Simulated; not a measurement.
# Charge state +2 of Zn_i (6-fold void) in ZnS (F-43m), part 2 of 2

Wanted: the geometry of Zn_i (6-fold void) at charge +2 in ZnS (F-43m), and the states that it brings. We take a cell of 54 host atoms with 1 Zn put in.

Plane-wave PAW DFT, r2SCAN and PBEsol; relaxation and single points of a defect supercell at fixed charge in a uniform background.

So far: The starting structure; Relaxation, r2SCAN.

## (3) Single point

Level of this step: plane-wave PAW DFT, r2SCAN; single point of a charged defect supercell on the structure relaxed with r2SCAN; PAW set soft_1.

Defect states can disperse in a cell of this size, so the energy is taken again at a 2×2×2 shifted mesh, on the relaxed structure. This run also reports how far each state near the gap is spread.

The sampling is now a 2×2×2 shifted mesh.

The input, qp2.point/input.yaml:

```yaml
crystal:
  checkpoint: "../qp2.relax.run"
  host: checkpoint
total_charge: 2
basis:
  ecutwfc: 500
  xc_grid: 2
hamiltonian:
  xc: r2scan
  pseudopotentials: { kind: paw, paw: { folder: soft_1 } }
kpoints:
  mp_grid: { grid: [2, 2, 2], shift: [0.5, 0.5, 0.5] }
scf:
  occupations: { method: fermi_dirac, width: 0.01 }
  max_iter: 100
output:
  forces: true
  eigenvalues: true
  charged_corrections:
    epsilon: 6.09
    static_epsilon: 9.21
    defect_position: [0.125, 0.291667, 0.791667]
  eigenstates: { localisation: true }
  populations: true
  band_densities: [{ bands: [v1, v1] }, { bands: [c1, c1] }]
  write_density: true
  write_potential: true
  volumetric_format: npy
  elf: true
checkpoint:
  read: "../qp2.relax.run"
  write: "../qp2.point.run"
  compress: false
  write_wavefunctions: false
  write_every: 100000
```

Command:

```console
$ dft run input.yaml --threads 8 --pin off --max-ram 15073MiB --backend cpu --events-out ev --progress --plain --runs-dir out
```

Numbers of over 12 decimals in the logs are rounded to 6 here.

What it wrote:

```text
[...]
crystal.checkpoint: the structure is that of <dir>, a `relax` run, at its step 11: its result, under r2scan at a charge of 2 e; 55 atoms read, 0 with a starting moment; crystal.structure_sha256 for this input is
[...]
Crystal: 55 atoms, lattice volume = 1057.178 Å³
Basis set: ecut = 500 eV, 26813 PW (Γ), exchange–correlation on 180×180×180 points (8 copies of the dense FFT grid, shifted against one another)
Bands: 303, of which v1, the nominal top of the filled ones, is band 248 counted from 1 (247 counted from 0)
Symmetry: 1 space group operations
[...]
k-points: 4 of 8 (time reversal used)
[...]
Stability of the state it starts from, as read at its close in the unpolarized treatment: not read negative (Ritz values of 1 − χ₀K, real part plus size of imaginary part, from 1.0 to 1.8, by its mixing steps under no symmetry)
[...]
SCF iter   8: F=-117641.587340 eV  HF=-117641.587340 eV  |F-HF|=8.95e-8  |Δ(HF+E_count)|=   5.21e-9  Δρ=3.29e-6  dr2=6.28e-8  dr2_τ=8.57e-10  ethr=2.02e-11  ⟨swp⟩=21.8  Hψ=13911  notcnv=0
SCF 1 converged in 8 iterations: F = -117641.587340 eV  dr2 = 6.28e-8
[...]
SCF converged after 8 iterations
Free energy (F): -117641.587340 eV
[...]
Internal energy: -117641.587340 eV  (E = F + TS)
E sigma→0 (E₀):  -117641.587340 eV
Fermi energy:    7.088350 eV
[...]
--- Forces (eV/Å), atoms counted from 1 ---
  atom   1  Zn     0.02502427     0.02286032     0.02015156
  atom   2  S     -0.02709147    -0.02549674    -0.03693546
  [... 1 atom left out ...]
  atom   4  S     -0.08334922    -0.08548584     0.04152364
  [... 1 atom left out ...]
  atom   6  S     -0.00016945     0.00039632    -0.00131081
  atom   7  Zn     0.01382435     0.03195840     0.03420803
  [... 3 atoms left out ...]
  atom  11  Zn     0.02465930     0.02133766     0.02510877
  [... 5 atoms left out ...]
  atom  17  Zn     0.02451241     0.03447424     0.02609517
  atom  18  S     -0.08800241     0.04218053    -0.08771746
  [... 10 atoms left out ...]
  atom  29  Zn     0.03326001     0.03156861     0.01515419
  [... 12 atoms left out ...]
  atom  42  S      0.04211033    -0.08527545    -0.08467298
  [... 3 atoms left out ...]
  atom  46  S     -0.01785894    -0.02501449    -0.01881871
  [... 8 atoms left out ...]
  atom  55  Zn     0.00328455     0.00257454     0.00278495
  max |Σ_I F_I| component: 1.36e-3 eV/Å
--- Charged-cell corrections in eV (Makov–Payne, q = +2.000 e, ε = 6.090 of the electrons, 9.210 with the ions) ---
[...]
E_corr1          = +1.340772  (monopole, q²α_M/2εL)
  F Makov-Payne    = n/a  (the rows are of the electrons' constant alone; dft place-levels tells what screens the charge)
[...]
--- Band table (eV) ---
[...]
[... further k-points left out ...]
--- Löwdin populations: 55 sites ---
  site symbol       q [e]
     0     Zn     10.6821
     1      S      7.1043
  [... 1 atom left out ...]
     3      S      7.1306
  [... 1 atom left out ...]
     5      S      7.1321
     6     Zn     10.6820
  [... 3 atoms left out ...]
    10     Zn     10.6822
  [... 5 atoms left out ...]
    16     Zn     10.6628
    17      S      7.1305
  [... 10 atoms left out ...]
    28     Zn     10.6820
  [... 12 atoms left out ...]
    41      S      7.1306
  [... 3 atoms left out ...]
    45      S      7.1097
  [... 8 atoms left out ...]
    54     Zn     10.6808
  spilling = 0.010446 (of n_electrons = 496.000000)
--- Band densities, each state counted as filled ---
  window                                       electrons  max residual (eV)  cut levels
  bands: [v1, v1]                               2.000000             3.1e-9           1
  bands: [c1, c1]                               2.000000             2.5e-4           0
```

Elapsed: 92 s, on 8 threads of Arm Neoverse V2, shared host; peak memory 7.3 GiB; 12 min of CPU time.

Under r2SCAN at a 2×2×2 shifted mesh the largest force component on this structure is 0.09 eV/Å.

From eigenstates.tsv, first k-point; energies on the run's zero. The participation number counts the atoms that a state is spread over, of 55; bands count from 0.

| spin | band | energy (eV) | occupation | participation | largest share on | share |
| --- | --- | --- | --- | --- | --- | --- |
| both | 242 | 5.114 | 2.00 | 34.5 | S10 | 0.04 |
| both | 243 | 5.239 | 2.00 | 38.3 | S26 | 0.05 |
| both | 244 | 5.303 | 2.00 | 41.6 | S26 | 0.04 |
| both | 245 | 5.303 | 2.00 | 41.6 | S26 | 0.04 |
| both | 246 | 5.728 | 2.00 | 38.7 | S28 | 0.04 |
| both | 247 | 5.728 | 2.00 | 38.7 | S32 | 0.04 |
| both | 248 | 8.441 | 0.00 | 11.3 | Zn55 | 0.21 |
| both | 249 | 9.009 | 0.00 | 49.2 | Zn7 | 0.04 |
| both | 250 | 9.655 | 0.00 | 44.5 | Zn25 | 0.07 |
| both | 251 | 9.787 | 0.00 | 48.5 | Zn25 | 0.04 |
| both | 252 | 9.873 | 0.00 | 33.5 | Zn55 | 0.06 |

Under r2SCAN at the first k-point of a 2×2×2 shifted mesh, the highest filled state is spread over 39 of 55 atoms, and the lowest empty one, 2.71 eV above it, is spread over 11 of 55 atoms.

Valence electrons by atom (Löwdin), nearest atoms first, with the excess over far atoms of the same element, which can also hold differences between inequivalent host sites (the log counts sites from 0):

| atom | distance from the centre (Å) | electrons | excess |
| --- | --- | --- | --- |
| Zn55 | 1.15 | 10.681 | 0.015 |
| S4 | 2.21 | 7.131 | 0.020 |
| S42 | 2.22 | 7.131 | 0.020 |
| S6 | 2.23 | 7.132 | 0.022 |
| Zn29 | 2.40 | 10.682 | 0.016 |
| Zn11 | 2.40 | 10.682 | 0.016 |
| Zn7 | 2.40 | 10.682 | 0.016 |
| S18 | 3.47 | 7.130 | 0.020 |

Smooth density of the highest filled band in the ac plane at fractional y = 0.292, through the centre, with atoms of S and Zn within 0.45 Å of it.

Ten steps, logarithmic in the rise over the least value, from '0' (-0.01 × 1e-2 Å⁻³) to '9' (1.93 × 1e-2 Å⁻³), each cell a mean:
```
01136775200132467752012113565310
00135787421012468875310013567531
31013577765211247899753101367875
53101357876421125799974211246887
53100124566421012467765310023566
32111001233221111134443211111233
21122210112322332111363123321013
63135542003653466520288435664215
53136775200453578752035446887412
10135787532112478985420136899642
42113577764211357999853124689986
64101346665321125789975212468998
64210113444320012467775311135677
43111101122110111134443211112344
62123321002211232111364123331115
87346653105642455420288535664205
45347886301552468752025446897510
10247998632111468985310136899742
42125799875311247898742124689986
63112467887531124688864211357888
64210134666531012356664210124677
43210012333321111123333210012344
53122211114521233211452111211125
65234543103752455431475113443113
```
Columns run along a (11.4 Å), rows up along c (11.4 Å). Atoms in or near the plane, at fractional coordinates: S at (0.25, 0.25), S at (0.25, 0.58), S at (0.25, 0.92), Zn at (0.00, 0.33), S at (0.58, 0.25), S at (0.59, 0.58), S at (0.58, 0.92), Zn at (0.34, 0.00), S at (0.91, 0.25), S at (0.91, 0.58), S at (0.92, 0.92), Zn at (0.67, 0.33), Zn at (0.67, 0.66).

Smooth density of the lowest empty band in the ac plane at fractional y = 0.292, through the centre, with atoms of S and Zn within 0.45 Å of it.

Ten steps, logarithmic in the rise over the least value, from '0' (0.00 × 1e-2 Å⁻³) to '9' (4.47 × 1e-2 Å⁻³), each cell a mean:
```
11246767999976436763468999966764
23435897899988646776467899986886
35765589777777655666655777776897
36898658985345544444544455436897
36899874676312332332222333213676
35789986334310111111001111101344
23567776411110000000000011000122
22333443211100000000000000000011
12346788753200000000000000000000
01246899986310000111000000001100
00013576765310000011100000011110
00011257886321100001100000000100
00112467999754321000000000000000
00123467999986432100000000000000
00112357898887643210000000000000
00012445677777654321000000000000
00001455555555435542000000000000
00112356652232125654311000011110
00112456776310136776532110001110
00112345666432234665543321000000
00012455533322222332355432100000
00002467765211222102567764210000
00111367886531133213468886411110
11244357998754135422467998633432
```
Columns run along a (11.4 Å), rows up along c (11.4 Å). Atoms in or near the plane, at fractional coordinates: S at (0.25, 0.25), S at (0.25, 0.58), S at (0.25, 0.92), Zn at (0.00, 0.33), S at (0.58, 0.25), S at (0.59, 0.58), S at (0.58, 0.92), Zn at (0.34, 0.00), S at (0.91, 0.25), S at (0.91, 0.58), S at (0.92, 0.92), Zn at (0.67, 0.33), Zn at (0.67, 0.66).

Valence density in the ac plane at fractional y = 0.292, through the centre, with atoms of S and Zn within 0.45 Å of it. It is the smooth field of the valence electrons, not physical close to the nuclei.

Ten steps, logarithmic in the rise over the least value, from '_' (0.0 e/Å³) to '@' (5.7 e/Å³), each cell a mean:
```
++++======++**++++====****++==++++**++++++****++====++++**++====
--------==********++==------==++********++==--------++********++
==--::::--++********++--::..::--++********==--....::==++******++
==--::::::--==++****++--..____..--++******==--..____::==++****++
==--::::::::--====++==--::______..--==++++==--..______..--==++==
--::::::::::::::--====--::..______..::======--::..______..--====
**==--::::::::::--==****++--::....::::==**%%**==::......::--++**
%%##==----======--==**%%##++==--====--==**@@@@##==----======++##
####++====++**++++====**##**==++++++++++++**##**++==++++++++++++
======--==********++==========++********++==========++********++
==::::::--++********++--::::::--++********==--::::--==********++
==::..__..::==++****++--..____..--++******==--..__..::==++****++
--::..______::--======--..______..::==++++==--..______..--==++++
==--..________..----==--::..______..::==++==--::..______::--==++
%%**--::......::--++****==::......::::==**%%##==::::..::::--++##
@@%%**==--====--==++%%@@##++----====--==**@@@@##==--========++##
####**====++**++++++**%%%%**==++++**++++++**##**++==++****++++++
======--==********++====++====++********++======--==++********++
==::::::--++********++--::::::--++********==--::::::==++******++
==::..__..::==++****++--::......--++******==--..__..::==++****++
==::..______::--==++==--::______..--==++++==--..______..--==++++
==--..______..::--==++==--..______..--==++==--..________::--==++
##++--::......::--++##%%**--::....::--++##%%**--::......::--++##
%%##++------------==##@@%%++==--========##@@%%++------==----==**
```
Columns run along a (11.4 Å), rows up along c (11.4 Å). Atoms in or near the plane, at fractional coordinates: S at (0.25, 0.25), S at (0.25, 0.58), S at (0.25, 0.92), Zn at (0.00, 0.33), S at (0.58, 0.25), S at (0.59, 0.58), S at (0.58, 0.92), Zn at (0.34, 0.00), S at (0.91, 0.25), S at (0.91, 0.58), S at (0.92, 0.92), Zn at (0.67, 0.33), Zn at (0.67, 0.66).

## (4) Levels and charges at this geometry, PBEsol

PBEsol on the same structure is run to see how far the result rests on the functional, though not on the errors that semilocal functionals share. This run also reports how far each state near the gap is spread.

qp2.pbesol/input.yaml, as its differences from qp2.point/input.yaml of step 3:

```diff
@@ -5,7 +5,7 @@
 basis:
-  ecutwfc: 500
+  ecutwfc: 420
   xc_grid: 2
 hamiltonian:
-  xc: r2scan
-  pseudopotentials: { kind: paw, paw: { folder: soft_1 } }
+  xc: pbesol
+  pseudopotentials: { kind: paw, paw: { folder: soft_1 }, xc_functional: pbe }
 kpoints:
@@ -28,6 +28,4 @@
   volumetric_format: npy
-  elf: true
 checkpoint:
-  read: "../qp2.relax.run"
-  write: "../qp2.point.run"
+  write: "../qp2.pbesol.run"
   compress: false
```

What it wrote:

```text
[...]
Crystal: 55 atoms, lattice volume = 1057.178 Å³
Basis set: ecut = 420 eV, 20539 PW (Γ), exchange–correlation on 160×160×160 points (8 copies of the dense FFT grid, shifted against one another)
Bands: 303, of which v1, the nominal top of the filled ones, is band 248 counted from 1 (247 counted from 0)
Symmetry: 1 space group operations
[...]
k-points: 4 of 8 (time reversal used)
[...]
SCF iter   1: F=—  HF=-115819.518325 eV  |F-HF|=—  |Δ(HF+E_count)|=         —  Δρ=5.35e-2  dr2=1.68e1  ethr=3.10e-3  ⟨swp⟩=7.2  Hψ=5818  notcnv=0  defer=91
[...]
SCF iter  12: F=-115814.521503 eV  HF=-115814.521503 eV  |F-HF|=1.30e-8  |Δ(HF+E_count)|=   1.06e-7  Δρ=1.09e-6  dr2=1.55e-8  ethr=2.02e-11  ⟨swp⟩=22.5  Hψ=12316  notcnv=0
SCF 1 converged in 12 iterations: F = -115814.521503 eV  dr2 = 1.55e-8
[...]
SCF converged after 12 iterations
[...]
max |Σ_I F_I| component: 9.53e-7 eV/Å
[...]
E_corr1          = +1.340772  (monopole, q²α_M/2εL)
[...]
--- Band table (eV) ---
[...]
[... further k-points left out ...]
--- Löwdin populations: 55 sites ---
  site symbol       q [e]
     0     Zn     10.7188
     1      S      7.0519
  [... 1 atom left out ...]
     3      S      7.0762
  [... 1 atom left out ...]
     5      S      7.0774
     6     Zn     10.7185
  [... 3 atoms left out ...]
    10     Zn     10.7188
  [... 5 atoms left out ...]
    16     Zn     10.6982
    17      S      7.0760
  [... 10 atoms left out ...]
    28     Zn     10.7185
  [... 12 atoms left out ...]
    41      S      7.0762
  [... 3 atoms left out ...]
    45      S      7.0586
  [... 8 atoms left out ...]
    54     Zn     10.7177
  spilling = 0.011234 (of n_electrons = 496.000000)
--- Band densities, each state counted as filled ---
  window                                       electrons  max residual (eV)  cut levels
  bands: [v1, v1]                               2.000000             3.0e-9           1
  bands: [c1, c1]                               2.000000             1.6e-4           0
[key lines of the parts left out:]
Free energy (F): -115814.521503 eV
Fermi energy:    6.985650 eV
```

The job ended after 58 s (8 threads; peak memory 5.5 GiB; 7.5 min of CPU time).

Under PBEsol at a 2×2×2 shifted mesh the largest force component on this structure is 0.10 eV/Å, so it isn't at rest in these settings.

Under PBEsol at the first k-point of a 2×2×2 shifted mesh, the highest filled state is spread over 39 of 55 atoms, and the lowest empty one, 2.16 eV above it, is spread over 13 of 55 atoms.

Smooth density of the highest filled band in the ac plane at fractional y = 0.292, through the centre, with atoms of S and Zn within 0.45 Å of it.

Ten steps, logarithmic in the rise over the least value, from '0' (-0.01 × 1e-2 Å⁻³) to '9' (1.95 × 1e-2 Å⁻³), each cell a mean:
```
01246775200132467752012114566410
00135787421012468875310013577531
31013678775311247899753101467875
53101357886421124799974211246887
53110124666421012467765310124566
32111001333321111134443211111233
21122210112322332111363123321013
63135542003653466520288435664215
53246775200454578752035446887412
10135787532112478985421136899632
42113678764211357999853124689986
64101356665421124789975212468998
64210113454320012467775311135677
43111101122110111134443211112344
62123321002211232111364123331115
87346653104642455420288535664205
45347886301552468752025446898510
10247998632112468985310136899742
41125799875311247898742124689986
63112467887531124688864211357888
64210134666531002356664210124677
43211012333321111123333210012344
53122211114521233211452111211125
65235543103752455421475113443113
```
Columns run along a (11.4 Å), rows up along c (11.4 Å). Atoms in or near the plane, at fractional coordinates: S at (0.25, 0.25), S at (0.25, 0.58), S at (0.25, 0.92), Zn at (0.00, 0.33), S at (0.58, 0.25), S at (0.59, 0.58), S at (0.58, 0.92), Zn at (0.34, 0.00), S at (0.91, 0.25), S at (0.91, 0.58), S at (0.92, 0.92), Zn at (0.67, 0.33), Zn at (0.67, 0.66).

From the caveats of place-levels on the r2SCAN run of this state at a 2×2×2 shifted mesh, each cut to its opening words:

- charge +2: it parts from the run at its places by a charge that spreads by about 1.8 Å along one vector (1.6 Å or more is wide), by its potential at epsilon 6.09, taken [...]
- charge +2: its alignment with the host at atomic sites is doubtful: the mean over the far sites moves by -0.0672 eV from their farther parts to their nearer, more than [...]
- charge +2: the far atoms show a dipole or second moment of the defect's charge, for which the correction takes or leaves out 0.197 eV: further moments aren't read, and [...]
- charge +2: its displacements don't fall off away from the defect: farther atoms stand 0.012 Å off the host's places

## (5) Outcome

```
charge                                                                 : +2
total moment                                                           : none, the run has no spin polarisation
energy gained in the first finished relaxation of this state as set up : 3.03 eV, from the start as set up
largest displacement from the places given at the start (r2SCAN)       : 1.14 Å
neighbours of Zn55 (r2SCAN)                                            : S 2.32, S 2.32, S 2.32, S 2.33, Zn 2.87, Zn 2.87, Zn 2.87, Zn 2.88, Zn 2.88, Zn 2.88 Å
highest filled state at the first k-point (r2SCAN, 2×2×2 shifted mesh) : spread over 39 of 55 atoms
lowest empty state at the first k-point (r2SCAN, 2×2×2 shifted mesh)   : 2.71 eV above it, spread over 11 of 55 atoms
highest filled state at the first k-point (PBEsol, 2×2×2 shifted mesh) : spread over 39 of 55 atoms
lowest empty state at the first k-point (PBEsol, 2×2×2 shifted mesh)   : 2.16 eV above it, spread over 13 of 55 atoms
```

In words: At charge +2 the cell relaxes by 3.03 eV from its start (a figure that depends in part on that start) in its first finished relaxation; after the last one (r2SCAN) atoms stand up to 1.14 Å from the places given at the start; at the first k-point (r2SCAN, 2×2×2 shifted mesh) the highest filled state is spread over 39 of 55 atoms and the lowest empty one lies 2.71 eV above it. place-levels (r2SCAN) holds charge +2 at 0 μB, and puts (+2/+1) at 2.27 eV (no change of the lowest state) above the valence top, with a gap of 2.70 eV. The energy fell by 3.028 eV from the randomly displaced start; against the sites as typed, Zn55 ends farthest off, by 1.14 Å, once the mean shift is taken out. Zn55 ends 1.15 Å from where it was put, so the defect's name tells the start alone. Against a neutral run at the same places, place-levels reads the difference in charge as wide (1.76 Å where it is widest against the cell, wide from 1.62 Å); the carrier so read can be that of either run. Limits (r2SCAN results): r2SCAN makes the gap too small and tends to spread out bound carriers.

[Logs are printed without paths, hosts, clocks, repeated set-up lines and the standing remarks that a program may print on its own settings, such as how far it seeks lower states.]

[Hosts, paths, dates, database ids (printed as entryN), source tags and the programs' standing remarks are cut or masked in the printed files.]

[A defect's name tells the site on which it was built; relaxed atoms can leave that site.]

[For some hosts the program warned that the k-mesh of the response run may be too coarse for force constants and the static dielectric constant; such warnings are not shown here.]
